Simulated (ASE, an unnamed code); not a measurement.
# Convergence of a linear-scaling basis for C2/c (COD entry) CaAlF5, displaced supercell (56 atoms), part 2 of 2

Aim: test how closely localised support functions follow the reference on C2/c (COD entry) CaAlF5, displaced supercell (56 atoms), and at what cost. A setting counts as converged where the r.m.s. difference of forces stays under 1 % of the r.m.s. force.

unnamed code; Kohn-Sham DFT, PBE, PAW (set soft_2), plane waves.

So far. Step 3 (Support functions low): Forces differ from the reference by 0.93 meV/Å r.m.s., 0.16 % of their size, well within a tolerance of 1 %; the energy by -5.8 meV/atom. It took 1.7 min and 11 cycles; the reference's time can't be set against it, since the two runs asked for unlike analyses. Step 4 (Support functions medium): Forces differ from the reference by 0.93 meV/Å r.m.s., 0.16 % of their size, well within a tolerance of 1 %; the energy by -5.8 meV/atom.

## (6) Support functions medium, radius 3.54 Å

Level of this step: Kohn-Sham DFT, PBE, PAW (set soft_2), localised support functions (medium) (unnamed code).

The radius confines each support function; a larger one gives more freedom and more work per atom. Besides, the program derives a nominal cutoff of 631 eV for this run, against the reference's 420.

input.yaml reads:

```yaml
crystal:
  lattice:
    - [8.712, 0.0, 0.0]
    - [0.0, 12.634, 0.0]
    - [-3.11047, 0.0, 6.65829]
  atoms:
    [... the 56 atom lines of step 2 ...]
kpoints:
  mp_grid: { grid: [1, 1, 2] }
hamiltonian:
  xc: pbe
scf:
  occupations: { method: fixed }
  eigensolver: { kind: { support_functions: { accuracy: medium, radius: 3.54 } } }
  max_iter: 150
output:
  forces: true
  eigenvalues: true
```

Launch:

```bash
$ dft run input.yaml --threads 4 --pin off --max-ram 8192MiB --backend cpu --events-out ev --progress --plain --runs-dir out
```

Numbers of over 12 decimals in the logs are rounded to 6 here.

The program printed:

```text
[...]
Crystal: 56 atoms, lattice volume = 732.861 Å³
Basis set: ecut = 631 eV, 26317 PW (Γ), exchange–correlation on 144×216×128 points (8 copies of the dense FFT grid, shifted against one another)
Bands: 231, of which v1, the nominal top of the filled ones, is band 192 counted from 1 (191 counted from 0)
Symmetry: 1 space group operations
k-points: 2
[...]
SCF iter   1: F=—  HF=-51258.560182 eV  |F-HF|=—  |Δ(HF+E_count)|=         —  Δρ=7.14e-2  dr2=5.32e1  ethr=1.00e-1
[...]
SCF iter  12: F=—  HF=-51265.178484 eV  |F-HF|=—  |Δ(HF+E_count)|=   2.16e-3  Δρ=1.51e-5  dr2=1.88e-6  ethr=1.37e-9  κ⁻¹=2.1e-6(r=7)
SCF iter  13: F=-51265.178484 eV  HF=-51265.178484 eV  |F-HF|=2.50e-7  |Δ(HF+E_count)|=   4.16e-7  Δρ=5.93e-6  dr2=3.89e-7  ethr=4.91e-10
SCF 1 converged in 13 iterations: F = -51265.198890 eV  dr2 = 3.89e-7
[...]
SCF converged after 13 iterations
[...]
Free energy (F): -51265.198890 eV
[...]
Internal energy: -51265.198890 eV  (E = F + TS)
E sigma→0 (E₀):  -51265.198890 eV
Fermi energy:    1.676575 eV
[...]
Σ components = -51265.198890   (vs F -51265.198890, Δ=0.00e0)
--- Forces (eV/Å), atoms counted from 1 ---
  atom   1  Ca    -0.00383959    -0.66215699     0.19871449
  atom   2  Ca     0.02992249     0.06163861    -0.06766905
  atom   3  Ca    -0.44173965    -0.50852035    -0.10563899
  atom   4  Ca     0.11874318    -0.15042560    -0.01155322
[...]
atom  56  F      0.85415775    -0.16419532     0.67262439
  max |Σ_I F_I| component: 6.37e-4 eV/Å
--- Band table (eV) ---
[...]
```

Run time: 1.9 min. Hardware: 4 threads of Arm Neoverse V1, shared host; peak memory 2.7 GiB; 7.4 min of CPU time.

Keys that differ from the reference: support_functions.accuracy = "medium", support_functions.radius = 3.54 and scf.max_iter = 150.

Forces differ from the reference by 0.98 meV/Å r.m.s., 0.17 % of their size, well within a tolerance of 1 %; the energy by -5.8 meV/atom. It took 1.9 min and 13 cycles; the reference's time can't be set against it, since the two runs asked for unlike analyses.

## (7) What each setting buys

Differences are against the plane-wave reference (Kohn-Sham DFT, PBE, PAW (set soft_2), plane waves), whose r.m.s. force component is 0.587 eV/Å. Energies are set beside the reference only for runs with its functional, potentials and electron count. Times are for 4 threads of Arm Neoverse V1, shared host. The reference's time includes the DOS, ELF, the stress and grids, which some other runs skip.

| run | Δ force, r.m.s. (meV/Å) | share of r.m.s. force (%) | Δ energy (meV/atom) | Δ gap (eV) | cycles | time | host memory (GiB) |
| --- | --- | --- | --- | --- | --- | --- | --- |
| reference | - | - | - | - | 8 | 16 s | 1.8 |
| support functions low | 0.933 | 0.159 | -5.76 | 0.0011 | 11 | 1.7 min | 2.8 |
| support functions medium | 0.931 | 0.159 | -5.76 | -3.0e-4 | 13 | 2 min | 2.9 |
| support functions medium, radius 3.54 Å | 0.979 | 0.167 | -5.77 | -6.0e-4 | 13 | 1.9 min | 2.7 |

## (8) The reference in detail

The comparisons rest on this run, so its electronic structure is set out here.

Neighbours are counted within 2.33 Å (F-Al), 2.93 Å (F-Ca).

Length of the force by element and coordination:

| element | coordination | atoms | mean length of the force (eV/Å) | spread | least | most |
| --- | --- | --- | --- | --- | --- | --- |
| Al | all | 8 | 1.39 | 0.482 | 0.511 | 2.16 |
| Ca | all | 8 | 0.559 | 0.283 | 0.0964 | 0.871 |
| F | all | 40 | 0.807 | 0.535 | 0.0839 | 2.34 |
| F | 2 | 16 | 0.849 | 0.615 | 0.192 | 2.34 |
| F | 3 | 24 | 0.779 | 0.472 | 0.0839 | 1.97 |

Intrinsic-atomic-orbital charges by element and coordination:

| element | coordination | atoms | mean charge (e) | spread | least | most |
| --- | --- | --- | --- | --- | --- | --- |
| Al | all | 8 | 1.44 | 0.0025 | 1.44 | 1.45 |
| Ca | all | 8 | 1.81 | 7.0e-4 | 1.81 | 1.81 |
| F | all | 40 | -0.651 | 0.0525 | -0.690 | -0.536 |
| F | 2 | 16 | -0.673 | 0.0066 | -0.684 | -0.663 |
| F | 3 | 24 | -0.637 | 0.0637 | -0.690 | -0.536 |

Density of states as counts of states in windows of 1 eV (from the Fermi level), total and the larger projections:

| from (eV) | to (eV) | total | F p |
| --- | --- | --- | --- |
| -14 | -7 | 0.0 | 0.0 |
| -7 | -6 | 0.9 | 0.8 |
| -6 | -5 | 11.1 | 9.2 |
| -5 | -4 | 11.1 | 9.6 |
| -4 | -3 | 43.1 | 39.6 |
| -3 | -2 | 59.1 | 56.9 |
| -2 | -1 | 66.9 | 65.5 |
| -1 | 0 | 46.4 | 45.9 |
| 0 | 1 | 1.4 | 1.4 |
| 1 | 5 | 0.0 | 0.0 |

With fixed occupations the program's Fermi level is the highest filled level; weight inside the gap is the broadening of levels at its edges.

Between -26 and -14 eV lie 128 more states.

The stored curve holds about 368 of the 384 electrons; the rest, give or take the few that broadening carries across the Fermi level, lie in deeper levels below its range.

The levels nearest the highest filled one (over half full), pooled over k-points and spins:

| level less the highest filled one (eV) | occupation |
| --- | --- |
| -0.183 | 2 |
| -0.117 | 2 |
| -0.102 | 2 |
| -0.0425 | 2 |
| -0.0143 | 2 |
| 0 | 2 |
| 7.05 | 0 |
| 8.25 | 0 |
| 8.31 | 0 |
| 8.36 | 0 |
| 8.43 | 0 |
| 8.49 | 0 |

ELF in the bc plane at fractional x = 0.002, with atoms of Ca and Al and F within 0.2 Å of it. It is the smooth field of the valence electrons, not physical close to the nuclei.

Ten even steps from '0' (0.01) to '9' (0.85), each cell a mean:
```
006976972048998510006976882027998610
203899950012553113104888961112563113
731377513763100368721488623774100368
961022038999402798961033139999402798
883000069999704986972000169999604986
972000059999603887972000059999503887
840255217997201589840155216996101489
412699831331231135312689831321231135
005987971015887400005987972015887410
006977971048889720005986882048879720
003789850059769830002789851059869830
221256311027989611331146411027989620
885100157513786215885200157622786214
989611799971131038989711799971121028
868822998993000049768822998993000048
879712899982010038889712899982010038
987300489841463016887300489841464116
542123123226997412542112123215998512
002588730059879720001478620048879830
005988971069779820004898971059868820
```
Columns run along b (12.6 Å), rows up along c (7.3 Å). Atoms in or near the plane, at fractional coordinates: Ca at (0.27, 0.74), Ca at (0.23, 0.25), Al at (0.00, 0.50), Al at (0.00, 0.00), F at (0.47, 0.75), F at (0.03, 0.25), F at (0.36, 0.47), F at (0.35, 0.03), F at (0.14, 0.52), F at (0.14, 0.98), Ca at (0.77, 0.75), Ca at (0.73, 0.25), Al at (0.50, 0.51), Al at (0.50, 0.00) and more.

Electrostatic potential energy in the bc plane at fractional x = 0.002, with atoms of Ca and Al and F within 0.2 Å of it. With pseudopotentials it is smooth inside the atoms' cores, unlike the true potential.

Values in eV, 11 rows by 16 columns, each cell a mean:
```
 -9 -11 -32   4   5  -7  -1  -9  -9 -14 -37   1   4  -5  -3  -9
 -1   7   4  -3 -20  -2   5 -10  -3   5  -1  -5 -22  -2   6  -9
-12   8   6 -19 -47 -18   2 -37 -12   8   5 -23 -48 -14   4 -36
 -2   8   6  -8 -31  -7   5 -15  -4   7   5  -9 -29  -4   6 -13
 -9  -9 -26   3   2  -1   1  -9 -10  -8 -29   1   2  -1   1  -7
 -5 -14 -28   5   6 -31 -22  -9  -7 -11 -30   3   6 -30 -23  -8
 -8   4   4  -2   1 -12  -5  -4  -7   4   3  -3   0 -11  -5  -5
-28  -2  -2 -36 -24   4   8   3 -31  -3  -3 -38 -26   4   8   4
-33  -5  -4 -42 -30   4   8   3 -31  -4  -4 -42 -29   4   8   3
 -7   5   4  -8  -3  -6   2  -2  -6   4   4  -7  -2  -4  -1  -3
 -7  -8 -22   5   5 -35 -18  -9  -8  -7 -17   5   6 -30 -25  -8
```
Columns run along b (12.6 Å; values clipped at the 3rd and 97th percentile), rows up along c (7.3 Å). Atoms in or near the plane, at fractional coordinates: Ca at (0.27, 0.74), Ca at (0.23, 0.25), Al at (0.00, 0.50), Al at (0.00, 0.00), F at (0.47, 0.75), F at (0.03, 0.25), F at (0.36, 0.47), F at (0.35, 0.03), F at (0.14, 0.52), F at (0.14, 0.98), Ca at (0.77, 0.75), Ca at (0.73, 0.25), Al at (0.50, 0.51), Al at (0.50, 0.00) and more.

Mean intrinsic-atomic-orbital charges: Al +1.44, Ca +1.81, F -0.65 e.

## (9) Local order

These statistics describe the geometry on which the runs were made.

Density 2.94 g/cm³, 13.09 Å³ an atom.

Pair distribution functions g(r), in bins of 0.2 Å:

| r (Å) | total | F-F | F-Al | F-Ca | Al-Al | Al-Ca | Ca-Ca |
| --- | --- | --- | --- | --- | --- | --- | --- |
| 1.60 | 0.20 | 0.00 | 0.97 | 0.00 | 0.00 | 0.00 | 0.00 |
| 1.80 | 2.29 | 0.00 | 11.20 | 0.00 | 0.00 | 0.00 | 0.00 |
| 2.00 | 0.25 | 0.00 | 1.23 | 0.00 | 0.00 | 0.00 | 0.00 |
| 2.20 | 0.98 | 0.00 | 0.00 | 4.79 | 0.00 | 0.00 | 0.00 |
| 2.40 | 1.54 | 1.45 | 0.00 | 3.92 | 0.00 | 0.00 | 0.00 |
| 2.60 | 2.08 | 3.73 | 0.00 | 0.85 | 0.00 | 0.00 | 0.00 |
| 2.80 | 0.29 | 0.56 | 0.00 | 0.00 | 0.00 | 0.00 | 0.00 |
| 3.00 | 0.32 | 0.63 | 0.00 | 0.00 | 0.00 | 0.00 | 0.00 |
| 3.20 | 0.77 | 1.50 | 0.00 | 0.00 | 0.00 | 0.00 | 0.00 |
| 3.40 | 0.81 | 1.10 | 0.00 | 0.00 | 0.00 | 6.20 | 0.00 |
| 3.60 | 0.71 | 1.15 | 0.00 | 0.00 | 4.11 | 0.00 | 2.04 |
| 3.80 | 1.06 | 0.57 | 0.74 | 1.77 | 1.29 | 3.96 | 3.23 |
| 4.00 | 0.89 | 0.36 | 1.51 | 0.81 | 0.00 | 5.53 | 0.00 |
| 4.20 | 1.68 | 1.30 | 2.90 | 2.04 | 0.00 | 0.00 | 0.00 |
| 4.40 | 1.91 | 1.10 | 2.52 | 4.07 | 0.00 | 0.00 | 0.00 |
| 4.60 | 0.83 | 0.81 | 1.96 | 0.09 | 0.00 | 0.00 | 0.00 |
| 4.80 | 0.66 | 0.45 | 1.19 | 0.91 | 0.00 | 0.00 | 0.00 |
| 5.00 | 0.52 | 0.58 | 0.04 | 0.89 | 0.00 | 0.00 | 1.77 |
| 5.20 | 0.68 | 1.11 | 0.30 | 0.03 | 0.00 | 0.16 | 2.02 |
| 5.40 | 1.85 | 2.16 | 0.35 | 0.94 | 10.05 | 4.84 | 4.06 |
| 5.60 | 0.94 | 1.05 | 0.61 | 1.23 | 0.00 | 0.00 | 1.42 |
| 5.80 | 0.90 | 1.21 | 0.19 | 1.12 | 0.00 | 0.00 | 0.83 |
| 6.00 | 0.82 | 0.89 | 1.05 | 0.73 | 0.00 | 0.00 | 0.00 |
| 6.20 | 0.89 | 1.05 | 0.91 | 0.33 | 0.93 | 1.88 | 0.69 |
| 6.40 | 1.23 | 1.56 | 1.16 | 0.53 | 0.90 | 1.09 | 1.13 |
| 6.60 | 0.90 | 0.49 | 2.23 | 0.86 | 0.00 | 0.64 | 0.00 |
| 6.80 | 1.10 | 0.18 | 2.58 | 2.21 | 0.00 | 0.00 | 1.36 |
| 7.00 | 0.65 | 0.58 | 0.65 | 1.05 | 0.00 | 0.00 | 0.19 |

Bonds by pair of elements; cutoffs follow the first minimum of g(r), held within bounds set by covalent radii, and pairs that aren't listed don't count as bonded:

| pair A-B | cutoff (Å) | bonds | mean length (Å) | spread (Å) | shortest (Å) | B about A | A about B |
| --- | --- | --- | --- | --- | --- | --- | --- |
| F-Al | 2.33 | 48 | 1.81 | 0.065 | 1.67 | 1.2 | 6 |
| F-Ca | 2.93 | 56 | 2.32 | 0.11 | 2.11 | 1.4 | 7 |

How many atoms have how many bonded neighbours:

| element | mean | 2 | 3 | 6 | 7 |
| --- | --- | --- | --- | --- | --- |
| Al | 6 | 0 | 0 | 8 | 0 |
| Ca | 7 | 0 | 0 | 0 | 8 |
| F | 2.6 | 16 | 24 | 0 | 0 |

First main peaks of g(r), for some of the pairs, lie near 2.55 Å (F-F), 1.80 Å (F-Al), 2.28 Å (F-Ca), 3.67 Å (Al-Al) and 3.72 Å (Ca-Ca). Counting bonds as in the table, all Al atoms have 6, all Ca atoms have 7 and 60 % of F atoms have 3 bonded neighbours.

Local excerpt of 14 atoms (numbers count through the whole input) about F50, which bears the longest force; x, y, z are measured from there.

| atom | x | y | z | distance (Å) | bonds | intrinsic-atomic-orbital charge (e) | Fx | Fy | Fz (eV/Å) |
| --- | --- | --- | --- | --- | --- | --- | --- | --- | --- |
| F50 | 0.00 | 0.00 | 0.00 | 0.00 | 2 | -0.66 | 2.18 | 0.06 | 0.85 |
| Al36 | -1.47 | 0.13 | -0.78 | 1.67 | 6 | 1.45 | -1.89 | 0.57 | -0.87 |
| Ca31 | 2.03 | -0.10 | 0.90 | 2.22 | 7 | 1.81 | 0.30 | 0.16 | 0.07 |
| F44 | -1.67 | -1.61 | -0.54 | 2.38 | 3 | -0.68 | -0.21 | -1.10 | -0.15 |
| F40 | -2.28 | 0.60 | 0.85 | 2.51 | 3 | -0.55 | -0.28 | -0.37 | 0.99 |
| F48 | -1.35 | 1.92 | -0.91 | 2.51 | 3 | -0.69 | 0.45 | 0.45 | -0.62 |
| F38 | -0.72 | -0.26 | -2.46 | 2.57 | 3 | -0.55 | -0.14 | 0.06 | 0.27 |
| F42 | 2.70 | 1.56 | -0.58 | 3.17 | 3 | -0.68 | -0.36 | -1.44 | 0.24 |
| F41 | 1.46 | 1.54 | 2.40 | 3.21 | 3 | -0.69 | 0.14 | -0.87 | -0.15 |
| F45 | 1.14 | -1.21 | 2.75 | 3.21 | 3 | -0.68 | -0.28 | 0.31 | 0.11 |
| F54 | -3.09 | 0.24 | -1.51 | 3.45 | 2 | -0.68 | -0.07 | -0.07 | -0.20 |
| F39 | 2.03 | -2.63 | 0.94 | 3.46 | 3 | -0.55 | 0.53 | 0.05 | -0.99 |
| F46 | 3.07 | -1.24 | -0.99 | 3.46 | 3 | -0.67 | -0.15 | 0.29 | 0.49 |
| F56 | 1.26 | -2.85 | -1.58 | 3.49 | 2 | -0.68 | 0.85 | -0.16 | 0.67 |

The column of bonds counts only the pairs F-Al within 2.33 Å, F-Ca within 2.93 Å; other neighbours, such as metal atoms beside each other in a compound, aren't counted, and periodic images can show an atom twice.

## (10) Results

```yaml
free_energy_per_atom: -915.4442 eV/atom
density: 2.937 g/cm³
pressure: 4.74 GPa
r_m_s_force_component: 0.5873 eV/Å
spacing_of_highest_filled_and_lowest_empty_level: 7.048 eV
wall_time_of_the_4_dft_runs: 5.9 min
```

In words: Against plane waves at 420 eV, the forces differ by 0.93 meV/Å (0.16 %) with support functions medium. At 56 atoms the fastest of the runs at a preset level, support functions low, takes roughly 6.3 times the time of plane waves (whose run also made extra analyses, so the like-for-like ratio is larger), in 11 SCF cycles against 8. Differences between support functions and plane waves include what basis error the plane-wave run still has.

Between filled and empty levels lie 7.05 eV on the run's k-points; the mesh holds the band edges only if they fold onto it, so the gap at this level can be narrower or closed, while semilocal functionals tend to narrow gaps against experiment. Counting bonds as in the table, all Al atoms have 6, all Ca atoms have 7 and 60 % of F atoms have 3 bonded neighbours.

What to keep in mind: The geometry starts from published positions, was displaced at random and isn't relaxed at this level: its force components are 0.59 eV/Å r.m.s. The pressure of 4.7 GPa belongs to a cell and atoms that aren't relaxed at this level.

[Logs are printed without paths, hosts, clocks, repeated set-up lines and the standing remarks that a program may print on its own settings, such as how far it seeks lower states.]

[Hosts, paths, dates, database ids (printed as entryN), source tags and the programs' standing remarks are cut or masked in the printed files.]
